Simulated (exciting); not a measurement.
Two BSE runs for the Zr L₃ edge of ZrO2, space group P2_1/c. Run A: exciting, all-electron LAPW+lo, PBEsol, exchange and screened direct term (singlet BSE), 3×2×2 shifted k points, 67 conduction bands, |G+q| up to 3 bohr⁻¹ (2 in the exchange term), full RPA screening with nempty = 103, Lorentzian half width 0.79 eV. Run B has a fault in its input.

Energy from the Kohn–Sham onset, core level to the lowest empty state found on the meshes used; one zero for both, scaled to A's maximum:

```tsv
E (eV)	A	B
-11.0	0.02	0.00
-10.5	0.02	0.00
-10.0	0.02	0.00
-9.5	0.02	0.00
-9.0	0.03	0.00
-8.5	0.03	0.00
-8.0	0.04	0.00
-7.5	0.05	0.00
-7.0	0.06	0.00
-6.5	0.07	0.00
-6.0	0.09	0.00
-5.5	0.12	0.00
-5.0	0.18	0.00
-4.5	0.28	0.00
-4.0	0.48	0.00
-3.5	0.82	0.01
-3.0	1.00	0.01
-2.5	0.91	0.01
-2.0	0.88	0.02
-1.5	0.85	0.04
-1.0	0.92	0.06
-0.5	0.75	0.06
0.0	0.52	0.04
0.5	0.38	0.02
1.0	0.28	0.01
1.5	0.21	0.01
2.0	0.17	0.01
2.5	0.14	0.00
3.0	0.12	0.00
3.5	0.10	0.00
4.0	0.09	0.00
4.5	0.08	0.00
5.0	0.07	0.00
5.5	0.06	0.00
6.0	0.06	0.00
6.5	0.06	0.00
7.0	0.06	0.00
7.5	0.06	0.00
8.0	0.06	0.00
8.5	0.07	0.00
9.0	0.07	0.00
9.5	0.07	0.00
10.0	0.07	0.00
10.5	0.07	0.00
11.0	0.07	0.00
11.5	0.07	0.00
12.0	0.07	0.00
12.5	0.07	0.00
13.0	0.08	0.00
13.5	0.08	0.00
14.0	0.09	0.00
14.5	0.09	0.00
15.0	0.08	0.00
15.5	0.08	0.00
16.0	0.08	0.00
16.5	0.08	0.00
17.0	0.07	0.00
17.5	0.07	0.00
18.0	0.07	0.00
18.5	0.06	0.00
19.0	0.06	0.00
19.5	0.06	0.00
20.0	0.06	0.00
20.5	0.06	0.00
21.0	0.06	0.00
21.5	0.06	0.00
22.0	0.06	0.00
```

Q: What most likely went wrong in run B?

Far too few conduction bands in the BSE (conduction bands from 67 to 1). Against run A the r.m.s. difference is 97 %. The highest maximum lies at -0.8 eV (0.07), against -3.1 eV (1.00). The first bright state moves from -3.25 to -0.90 eV. Transitions to the missing bands are absent and can't mix into the lines that are left. Other settings could leave a like mark; this is the change that was made.

Wall times in the study that this comes from, which may hold more runs than are used here (exciting, PBEsol, LAPW, ZrO2, 12 atoms), on shared hosts:

| run | k-mesh | empty bands | hardware | runs | wall time |
| --- | --- | --- | --- | --- | --- |
| SCF | 3×3×3 | – | 2 MPI ranks of Arm Neoverse V1 | 3 | 6.2 to 7.3 min each |
| core-level BSE | 3×2×2 | 67 | 2 MPI ranks of Arm Neoverse V1 | 1 | 28 min |
| independent-particle core spectrum, from stored matrix elements | 3×2×2 | 67 | 2 threads of Arm Neoverse V1 | 1 | 3 s |
| core-level BSE without the direct term, from stored matrix elements | 3×2×2 | 67 | 2 threads of Arm Neoverse V1 | 1 | 34 s |
| core-level BSE, from stored matrix elements (altered settings) | 3×2×2 | 1 | 2 MPI ranks of Arm Neoverse V1 | 1 | 2.5 min |

Each time is that of one step. Some steps read the files of earlier runs, which need not all be listed here.

[Banner, clock and machine lines of the logs are left out without a mark of their own.]

[Logs are printed without paths, hosts, clocks, repeated set-up lines and the standing remarks that a program may print on its own settings, such as how far it seeks lower states.]

[Hosts, paths, dates, database ids (printed as entryN), source tags and the programs' standing remarks are cut or masked in the printed files.]
